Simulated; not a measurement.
## GaN (F-43m): the host for defect calculations

Aim: the runs on the perfect crystal GaN (F-43m) that a defect calculation needs first.

Main program and level: unnamed code; plane-wave PAW DFT, r2SCAN; relaxation of the host's cell and atoms; PAW set soft_1, in the first sound run; inputs show where later runs differ.

## (1) The structure

It takes space group F-43m (No. 216, cubic). The conventional cell has a = 4.500 Å, b = 4.500 Å, c = 4.500 Å, α = 90.00°, β = 90.00°, γ = 90.00°. Nearest to Ga lie 4 N at 1.95 Å. Nearest to N lie 4 Ga at 1.95 Å. Farther neighbours and most contacts between anions are not listed.

## (2) Host cell relaxation

Lattice and positions are set free, within the symmetry that the program keeps.

cell/input.yaml

```yaml
crystal:
  lattice:
    - [0.0, 2.25, 2.25]
    - [2.25, 0.0, 2.25]
    - [2.25, 2.25, 0.0]
  atoms:
    - { symbol: Ga, position: [0.0, 0.0, 0.0] }
    - { symbol: "N", position: [0.25, 0.25, 0.25] }
basis:
  ecutwfc: 500
  xc_grid: 2
hamiltonian:
  xc: r2scan
  pseudopotentials: { kind: paw, paw: { folder: soft_1 } }
kpoints:
  mp_grid: { grid: [11, 11, 11] }
scf:
  occupations: { method: fixed }
  max_iter: 100
relax:
  f_tol: 0.005
  max_steps: 60
  cell: {}
output:
  forces: true
  stress: true
checkpoint:
  write: "../cell.run"
  compress: false
  write_wavefunctions: false
  write_every: 100000
```

Started as:

```bash
> dft run input.yaml --threads 32 --pin off --max-ram 84787MiB --backend cuda --events-out ev --progress --plain --runs-dir out --max-vram 78GiB
```

Numbers of over 12 decimals in the logs are rounded to 6 here.

Log:

```text
[... repeated set-up lines and file paths are left out, and long positions are rounded to six places ...]
Engine: dft, aarch64-unknown-linux-gnu
Pseudopotentials: kind: paw
Pseudopotential: Ga, paw, valence charge 13, recommended cutoff 500 eV (meta_gga), soft_1/Ga.paw
Pseudopotential: N, paw, valence charge 5, recommended cutoff 500 eV (meta_gga), soft_1/N.paw
Functional definition: r2SCAN
  parameter k0 = 0.174
  parameter k1 = 0.065
  parameter a1 = 4.9479
  exchange = r2scan_x(k0 = k0, k1 = k1, a1 = a1)
  correlation = r2scan_c
[...]
Crystal: 2 atoms, lattice volume = 22.781 Å³
Basis set: ecut = 500 eV, 561 PW (Γ), exchange–correlation on 48×48×48 points (8 copies of the dense FFT grid, shifted against one another)
Bands: 13, of which v1, the nominal top of the filled ones, is band 9 counted from 1 (8 counted from 0)
Symmetry: 24 space group operations
Space group: F-43m (ITA 216), of the structure as read, at distance tolerance 2.8e-5 Å
k-points: 56 of 1331 (time reversal used)
Non-local potential: Ga, projectors of the file, l = 0: 2, l = 1: 2, l = 2: 3, l = 3: 1
Non-local potential: N, projectors of the file, l = 0: 2, l = 1: 2, l = 2: 1
PAW form: soft (Blöchl's): semilocal exchange-correlation on the pseudo side does not see the compensation charge
PAW frozen core: Ga, regenerated for the run's functional (the file was generated under x = pbe(κ = 0.804, μ = 0.219515), c = pbe(β = 0.066725))
PAW frozen core: N, regenerated for the run's functional (the file was generated under x = pbe(κ = 0.804, μ = 0.219515), c = pbe(β = 0.066725))
PAW one-centre angular grid: Ga, 590 points (default); XC on 160 Gauss nodes
PAW one-centre angular grid: N, 302 points (default); XC on 160 Gauss nodes
Initial density: superposition of atomic densities (chi_scale 0.1, normalization cell, long waves kept (reshape's long-wave potential 0.00 eV rms))
Initial wavefunctions: pseudopotential atomic-orbital guess
[...]
Functional: x = r2scan, c = r2scan; τ floored in thin density (d = 2e-4 eV/Å³)
SCF iter   1: F=—  HF=-4176.850838 eV  |Δ(HF+E_count)|=         —  Δρ=1.16e-1  dr2=2.45e0  dr2_τ=2.85e-1  Hψ=3283
preconditioner: auto → none  [insulator: Δε(μ)=2.736 eV  Ē_g=20.232 eV  n_scr=8 (ndim 8)  ℏωp=33.0 eV  f_vac=0.000  ε∞_Penn≈3.7]
SCF iter   2: F=—  HF=-4176.406544 eV  |Δ(HF+E_count)|=   4.44e-1  Δρ=5.47e-2  dr2=3.29e-1  dr2_τ=9.39e-2  Hψ=1903
[...]
SCF iter   8: F=-4176.376178 eV  HF=-4176.376178 eV  |Δ(HF+E_count)|=   2.96e-8  Δρ=2.91e-6  dr2=1.42e-9  dr2_τ=2.10e-11  Hψ=2371
SCF 1 converged in 8 iterations: F = -4176.376178 eV  dr2 = 1.42e-9
  greatest PAW one-centre occupation: 0.994 electrons in one spin orbital (limit 2), on the Ga atom at site 0 (counted from 0), in its partial waves of l = 2
relax step   1: F+E_penalty+E_count = -4176.37617796 eV  Δ(F+E_penalty+E_count) = +0.000e0 eV  max|allowed force component| = 1.503e-17 eV/Å  Δτ_max = 0.0000 Å  P = -0.240 GPa  Ω = 22.781 Å³  (8 SCF iters, dr2 threshold 1.00e-7 eV, accepted)
[... the SCF cycles and remarks between the steps are left out from here to the last step ...]
relax step   2: F+E_penalty+E_count = -4176.37620703 eV  Δ(F+E_penalty+E_count) = -2.906e-5 eV  max|allowed force component| = 2.718e-17 eV/Å  Δτ_max = 0.0000 Å  P = -0.091 GPa  Ω = 22.764 Å³  energy of the carried Pulay correction = +1.138e-5 eV  (2 SCF iters, dr2 threshold 1.44e-7 eV, accepted)
relax step   3: F+E_penalty+E_count = -4176.37621717 eV  Δ(F+E_penalty+E_count) = -1.014e-5 eV  max|allowed force component| = 3.527e-17 eV/Å  Δτ_max = 0.0000 Å  P = -0.004 GPa  Ω = 22.754 Å³  energy of the carried Pulay correction = +1.833e-5 eV  (3 SCF iters, dr2 threshold 2.07e-8 eV, accepted)
[...]
iter 1 solved again at ethr=1.13e-8 eV; its pass at ethr=3.10e-3 eV (dr2=2.03e-6 eV) is discarded
SCF iter   1: F=—  HF=-4176.376189 eV  |Δ(HF+E_count)|=         —  Δρ=1.07e-5  dr2=1.35e-8  dr2_τ=3.57e-9  Hψ=5459
[...]
SCF iter   2: F=—  HF=-4176.376189 eV  |Δ(HF+E_count)|=   8.30e-9  Δρ=6.33e-6  dr2=3.30e-9  dr2_τ=3.81e-10  Hψ=1232
SCF iter   3: F=—  HF=-4176.376189 eV  |Δ(HF+E_count)|=   3.88e-9  Δρ=1.80e-6  dr2=8.24e-10  dr2_τ=1.18e-10  Hψ=1236
SCF iter   4: F=-4176.376189 eV  HF=-4176.376189 eV  |Δ(HF+E_count)|=  2.18e-10  Δρ=2.21e-7  dr2=1.02e-11  dr2_τ=1.31e-12  Hψ=4271
SCF 4 converged in 4 iterations: F = -4176.376189 eV  dr2 = 1.02e-11
relax step   4: F+E_penalty+E_count = -4176.37618948 eV  Δ(F+E_penalty+E_count) = +2.769e-5 eV  max|allowed force component| = 1.850e-17 eV/Å  Δτ_max = 0.0000 Å  P = -0.004 GPa  Ω = 22.754 Å³  stress off target by 4.20e-3 GPa  SCF on the basis re-selected at this cell (its energy is not comparable with the rows above)  (4 SCF iters)
basis re-selected at this cell: Δ(F+E_penalty+E_count) = +2.769e-5 eV, ΔP = -0.000 GPa vs the last step (what re-selecting the basis moved, of the pressure what is left beyond the Pulay correction that the steps carried, after the strain that the cell walked [...]
SCF converged after 4 iterations
Free energy (F): -4176.376189 eV
Harris-Foulkes:  -4176.376189 eV  (|F-HF|=9.09e-12)
Internal energy: -4176.376189 eV  (E = F + TS)
E sigma→0 (E₀):  -4176.376189 eV
Fermi energy:    9.449697 eV
--- Per-component energies (eV) ---
  E_band       = -15.183438
  E_kinetic    = 240.485313
  E_local      = -1412.518153  (includes V_loc(G=0)·N_el)
  E_nonlocal   = -53.044822
  E_hartree    = 897.212119
  E_xc         = -115.858196
  E_vxc        = -140.032313  (∫ρ·V_xc dr)
  E_paw        = -2141.426737  (= ΣΔE_a)
  E_vpaw       = -452.136538  (= ΣTr[D̂ρ^β])
  E_aug_tail   = 0.000016  (compensation charges beyond the density's cutoff)
  E_vtau       = 7.638777  (kinetic-family band-sum trace: ∫τ·v_τ [+ j·A + Jᵃ·Aᵃ] dr)
  E_ewald      = -1590.543099
  E_core_change = -0.682630  (= ΣΔE_core)
  E_smearing   = -0.000000  (= −TS)
  E_closure    = -0.000000  (closes the sum)
  Σ components = -4176.376189   (vs F -4176.376189, Δ=0.00e0)
--- Forces (eV/Å), atoms counted from 1 ---
  atom   1  Ga    -0.00000000     0.00000000     0.00000000
  atom   2  N     -0.00000000     0.00000000     0.00000000
  max |Σ_I F_I| component: 1.48e-16 eV/Å
--- Stress (GPa, compression-positive) ---
       -0.004197      -0.000000       0.000000
        0.000000      -0.004197       0.000000
        0.000000       0.000000      -0.004197
  P = ⅓ Tr σ = -0.0042 GPa (-0.042 kbar)
--- Band table (eV; the first three rows and the last of 56) ---
  k-point 0: bands = ["-7.3322", "-4.4326", "-4.4326", "-4.4326", [... 5 left out ...] "11.6181", "20.5163", "20.5163", "20.5163"]
  k-point 1: bands = ["-7.2401", "-4.4206", "-4.4206", "-4.3993", [... 5 left out ...] "12.3576", "20.0885", "20.6613", "20.6613"]
  [... further k-points left out ...]
--- Relaxed structure (3 steps of the walk, 3 accepted, 1 SCFs on fresh bases) ---
  F+E_penalty+E_count = -4176.37618948 eV   max|allowed force component| = 1.850e-17 eV/Å   (the final SCF, on the basis selected at the relaxed cell)
  cell:  # Å, volume = 22.7538 Å³
    - [0, 2.249097, 2.249097]
    - [2.249097, 0, 2.249097]
    - [2.249097, 2.249097, 0]
  atoms:
    - { symbol: Ga, position: [0, 0, 0] }
    - { symbol: N, position: [0.25, 0.25, 0.25] }
```

Wall time 3 s (1 × NVIDIA GB200 with 32 threads of Arm Neoverse V2, shared host); peak memory 1 GiB; 8 s of CPU time.

Little changed from the start: no atom moved by 0.005 Å and no cell edge by 0.1 %.

Numbers from this step:

| Property | Result |
| --- | --- |
| pressure | -0.004197 GPa |

## (3) Dielectric tensors of the host

The response to a uniform electric field gives the electronic dielectric tensor.

This step: plane-wave PAW DFPT, PBEsol; dielectric tensors, Born charges and zone-centre modes of the host; PAW set soft_1.

eps/input.yaml

```yaml
crystal:
  lattice:
    - [0.0, 2.2490969496, 2.2490969496]
    - [2.2490969496, 0.0, 2.2490969496]
    - [2.2490969496, 2.2490969496, 0.0]
  atoms:
    - { symbol: Ga, position: [0.0, 0.0, 0.0] }
    - { symbol: "N", position: [0.25, 0.25, 0.25] }
basis:
  ecutwfc: 420
hamiltonian:
  xc: pbesol
  pseudopotentials: { kind: paw, paw: { folder: soft_1 }, xc_functional: pbe }
kpoints:
  mp_grid: { grid: [9, 9, 9] }
scf:
  occupations: { method: fixed }
  max_iter: 100
phonons:
  method: dfpt
  dielectric: true
  rigid_motions: translations
```

Log:

```text
[...]
device memory: the entry about to start is reckoned to put 1.5 GiB on a device that reports 160.4 GiB free (of which the cap on the GPU budget leaves the run 78.0 GiB)
GPU FFT provider: cuFFT
GPU libraries: cuBLAS 13.8.1, cuFFT 12.4.0, cuSOLVER 12.3.2
GPU matrix products: emulated (plane waves: as basis.precision tells), large ones in fixed point in workspaces of 1.00 GiB
Crystal: 2 atoms, lattice volume = 22.754 Å³
Basis set: ecut = 420 eV, 459 PW (Γ), exchange–correlation on 48×48×48 points (8 copies of the dense FFT grid, shifted against one another)
Bands: 13, of which v1, the nominal top of the filled ones, is band 9 counted from 1 (8 counted from 0)
Symmetry: 24 space group operations
k-points: 125 of 729 (irreducible under 4 space group operations, time reversal used)
[...]
GPU buffer pool allocated for 13824 grid points (all kernels)
GPU transforms: local potential and band sums: pruned to the plane-wave sphere, on 24×24×24
[...]
SCF iter   1: F=—  HF=-4123.408776 eV  |Δ(HF+E_count)|=         —  Δρ=1.04e-1  dr2=2.08e0  Hψ=7531
[...]
SCF iter   8: F=-4122.838173 eV  HF=-4122.838173 eV  |Δ(HF+E_count)|=   3.59e-9  Δρ=5.95e-7  dr2=5.68e-11  Hψ=10511
SCF 1 converged in 8 iterations: F = -4122.838173 eV  dr2 = 5.68e-11
[...]
the response reads at least the filled bands of the reference SCF and the lowest empty band at each k-point, and that SCF's band table does not vouch for those bands. The notice of the band table in this run's record says why
NSCF: frozen V_eff on 1 k-points
[...]
DFPT response loops at Γ: preconditioner auto → none (the input reference at scf.mixing.eps_inf says where Resta's filter doesn't serve); β = 0.50; Broyden in place of MSR1
── the response to a field inside a basis, on 10×10×10 k-points: an SCF that follows is theirs, and a resumed run solves both again ──
Bands: 10, of which v1, the nominal top of the filled ones, is band 9 counted from 1 (8 counted from 0)
k-points: 110 of 1000 (irreducible under 6 space group operations, time reversal used)
[...]
Eigensolver: Dense (110 Hₖ)
SCF iter   1: F=—  HF=-4122.839460 eV  |Δ(HF+E_count)|=         —  Δρ=3.97e-4  dr2=8.67e-6
[...]
SCF iter   4: F=-4122.839461 eV  HF=-4122.839461 eV  |Δ(HF+E_count)|=   9.26e-7  Δρ=1.64e-5  dr2=4.27e-8
SCF 1 converged in 4 iterations: F = -4122.839461 eV  dr2 = 4.27e-8
[...]
WARN: field response: ε∞ stands inside a basis, on 10×10×10 points; [...]
SCF converged after 8 iterations
Free energy (F): -4122.838173 eV
[...]
Internal energy: -4122.838173 eV  (E = F + TS)
E sigma→0 (E₀):  -4122.838173 eV
Fermi energy:    9.587062 eV
[...]
--- Band table (eV; the first three rows and the last of 125) ---
[...]
[... further k-points left out ...]
--- Phonons (Γ-DFPT): 2 representative perturbations + reference, on 125 of 729 k-points (Σ response iterations 11) ---
  k mesh reduced under 4 symmetry operations, with k and −k counted as one. Each operation leaves every solved perturbation unchanged. A smaller set is not considered because the run solves the response to a homogeneous field
  ASR residual: 2.547e-4 → 0.000e0 eV/Å²; symmetrization residual: 4.157e-8 eV/Å²
  ASR residual per site (eV/Å²): 2.55e-4 1.61e-4
  Γ frequencies (cm⁻¹): 0.00 0.00 0.00 536.12 536.12 536.12
  ε∞ (high-frequency dielectric tensor):
        6.002980     0.000000    -0.000000
        0.000000     6.002980     0.000000
       -0.000000     0.000000     6.002980
  ε⁰ (static dielectric tensor: ions relaxed, cell fixed):
       10.559927    -0.000000     0.000000
       -0.000000    10.559927     0.000000
        0.000000     0.000000    10.559927
  ε⁰ − ε∞ (ionic part):
        4.556946    -0.000000     0.000000
       -0.000000     4.556946     0.000000
        0.000000     0.000000     4.556946
  softest optical mode at Γ: 536.12 cm⁻¹; the repairs (sum rule, projections) moved no ω² at Γ by more than (1.77 cm⁻¹)²
  Born effective charges Z* (e; rows j = field, columns β = displacement):
    site 0:
         2.65786   -0.00000    0.00000
        -0.00000    2.65786    0.00000
         0.00000    0.00000    2.65786
    site 1:
        -2.65786    0.00000   -0.00000
         0.00000   -2.65786   -0.00000
        -0.00000   -0.00000   -2.65786
  Z* charge neutrality: 3.398e-5 e pre-enforcement
  solved inside a basis spanned on kpoints, on 10×10×10 k-points, its susceptibility summed on 14×14×14: ε∞ is read to err by 1.8e-2, Z* by 1.4e-2 e (field_mesh: kpoints solves on kpoints); Z* is corrected for what the basis lacks
  optical modes at Γ without the LO–TO term, one row a degenerate level:
      ω (cm⁻¹)  modes    IR ((D/Å)²/amu)
        536.12      3            41.9187
  optical modes at Γ + LO–TO along q̂ = [1.0000, 0.0000, 0.0000]:
      ω (cm⁻¹)  modes    IR ((D/Å)²/amu)
        536.12      2            27.9458
        711.06      1            13.9729
  optical modes at Γ + LO–TO along q̂ = [0.0000, 1.0000, 0.0000]:
      ω (cm⁻¹)  modes    IR ((D/Å)²/amu)
        536.12      2            27.9458
        711.06      1            13.9729
  optical modes at Γ + LO–TO along q̂ = [0.0000, 0.0000, 1.0000]:
      ω (cm⁻¹)  modes    IR ((D/Å)²/amu)
        536.12      2            27.9458
        711.06      1            13.9729
```

It took 7.4 s on 1 × NVIDIA GB200 with 32 threads; peak memory 1.4 GiB; 60 s of CPU time.

Electronic dielectric tensor:

```
6.00 0.00 0.00
0.00 6.00 0.00
0.00 0.00 6.00
```

Static dielectric tensor:

```
10.56  0.00  0.00
 0.00 10.56  0.00
 0.00  0.00 10.56
```

The electronic dielectric tensor is isotropic, 6.00. The static dielectric tensor is isotropic, 10.56.

## (4) Host on a dense mesh

This step: plane-wave PAW DFT, r2SCAN; single point of the defect-free host, a test of the k-point sampling; PAW set soft_1.

dense/input.yaml

```yaml
crystal:
  lattice:
    - [0.0, 2.2490969496, 2.2490969496]
    - [2.2490969496, 0.0, 2.2490969496]
    - [2.2490969496, 2.2490969496, 0.0]
  atoms:
    - { symbol: Ga, position: [0.0, 0.0, 0.0] }
    - { symbol: "N", position: [0.25, 0.25, 0.25] }
basis:
  ecutwfc: 500
  xc_grid: 2
hamiltonian:
  xc: r2scan
  pseudopotentials: { kind: paw, paw: { folder: soft_1 } }
kpoints:
  mp_grid: { grid: [11, 11, 11] }
scf:
  occupations: { method: fermi_dirac, width: 0.01 }
  max_iter: 100
  lower_state_search: "off"
checkpoint:
  write: "../dense.run"
  compress: false
  write_wavefunctions: false
  write_every: 100000
```

Log:

```text
[...]
GPU FFT provider: cuFFT
GPU libraries: cuBLAS 13.8.1, cuFFT 12.4.0, cuSOLVER 12.3.2
[...]
Crystal: 2 atoms, lattice volume = 22.754 Å³
Basis set: ecut = 500 eV, 561 PW (Γ), exchange–correlation on 48×48×48 points (8 copies of the dense FFT grid, shifted against one another)
Bands: 13, of which v1, the nominal top of the filled ones, is band 9 counted from 1 (8 counted from 0)
Symmetry: 24 space group operations
[...]
k-points: 56 of 1331 (time reversal used)
[...]
GPU buffer pool allocated for 13824 grid points (all kernels)
[...]
SCF iter   1: F=-4175.490174 eV  HF=-4176.851803 eV  |Δ(HF+E_count)|=         —  Δρ=1.16e-1  dr2=2.46e0  dr2_τ=2.86e-1  Hψ=3915
[...]
SCF iter   8: F=-4176.376189 eV  HF=-4176.376189 eV  |Δ(HF+E_count)|=   3.16e-8  Δρ=2.79e-6  dr2=1.26e-9  dr2_τ=1.79e-11  Hψ=1502
SCF 1 converged in 8 iterations: F = -4176.376189 eV  dr2 = 1.26e-9
[...]
SCF converged after 8 iterations
Free energy (F): -4176.376189 eV
[...]
Internal energy: -4176.376189 eV  (E = F + TS)
E sigma→0 (E₀):  -4176.376189 eV
Fermi energy:    10.539345 eV
[...]
```

The job ended after 1.4 s (1 × NVIDIA GB200 with 32 threads; peak memory 1 GiB).

[end of part 1 of 2]

[Logs are printed without paths, hosts, clocks, repeated set-up lines and the standing remarks that a program may print on its own settings, such as how far it seeks lower states.]

[Hosts, paths, dates, database ids (printed as entryN), source tags and the programs' standing remarks are cut or masked in the printed files.]

[Runs of the host that timed out are not shown.]

[For some hosts the program warned that the k-mesh of the response run may be too coarse for force constants and the static dielectric constant; such warnings are not always shown.]
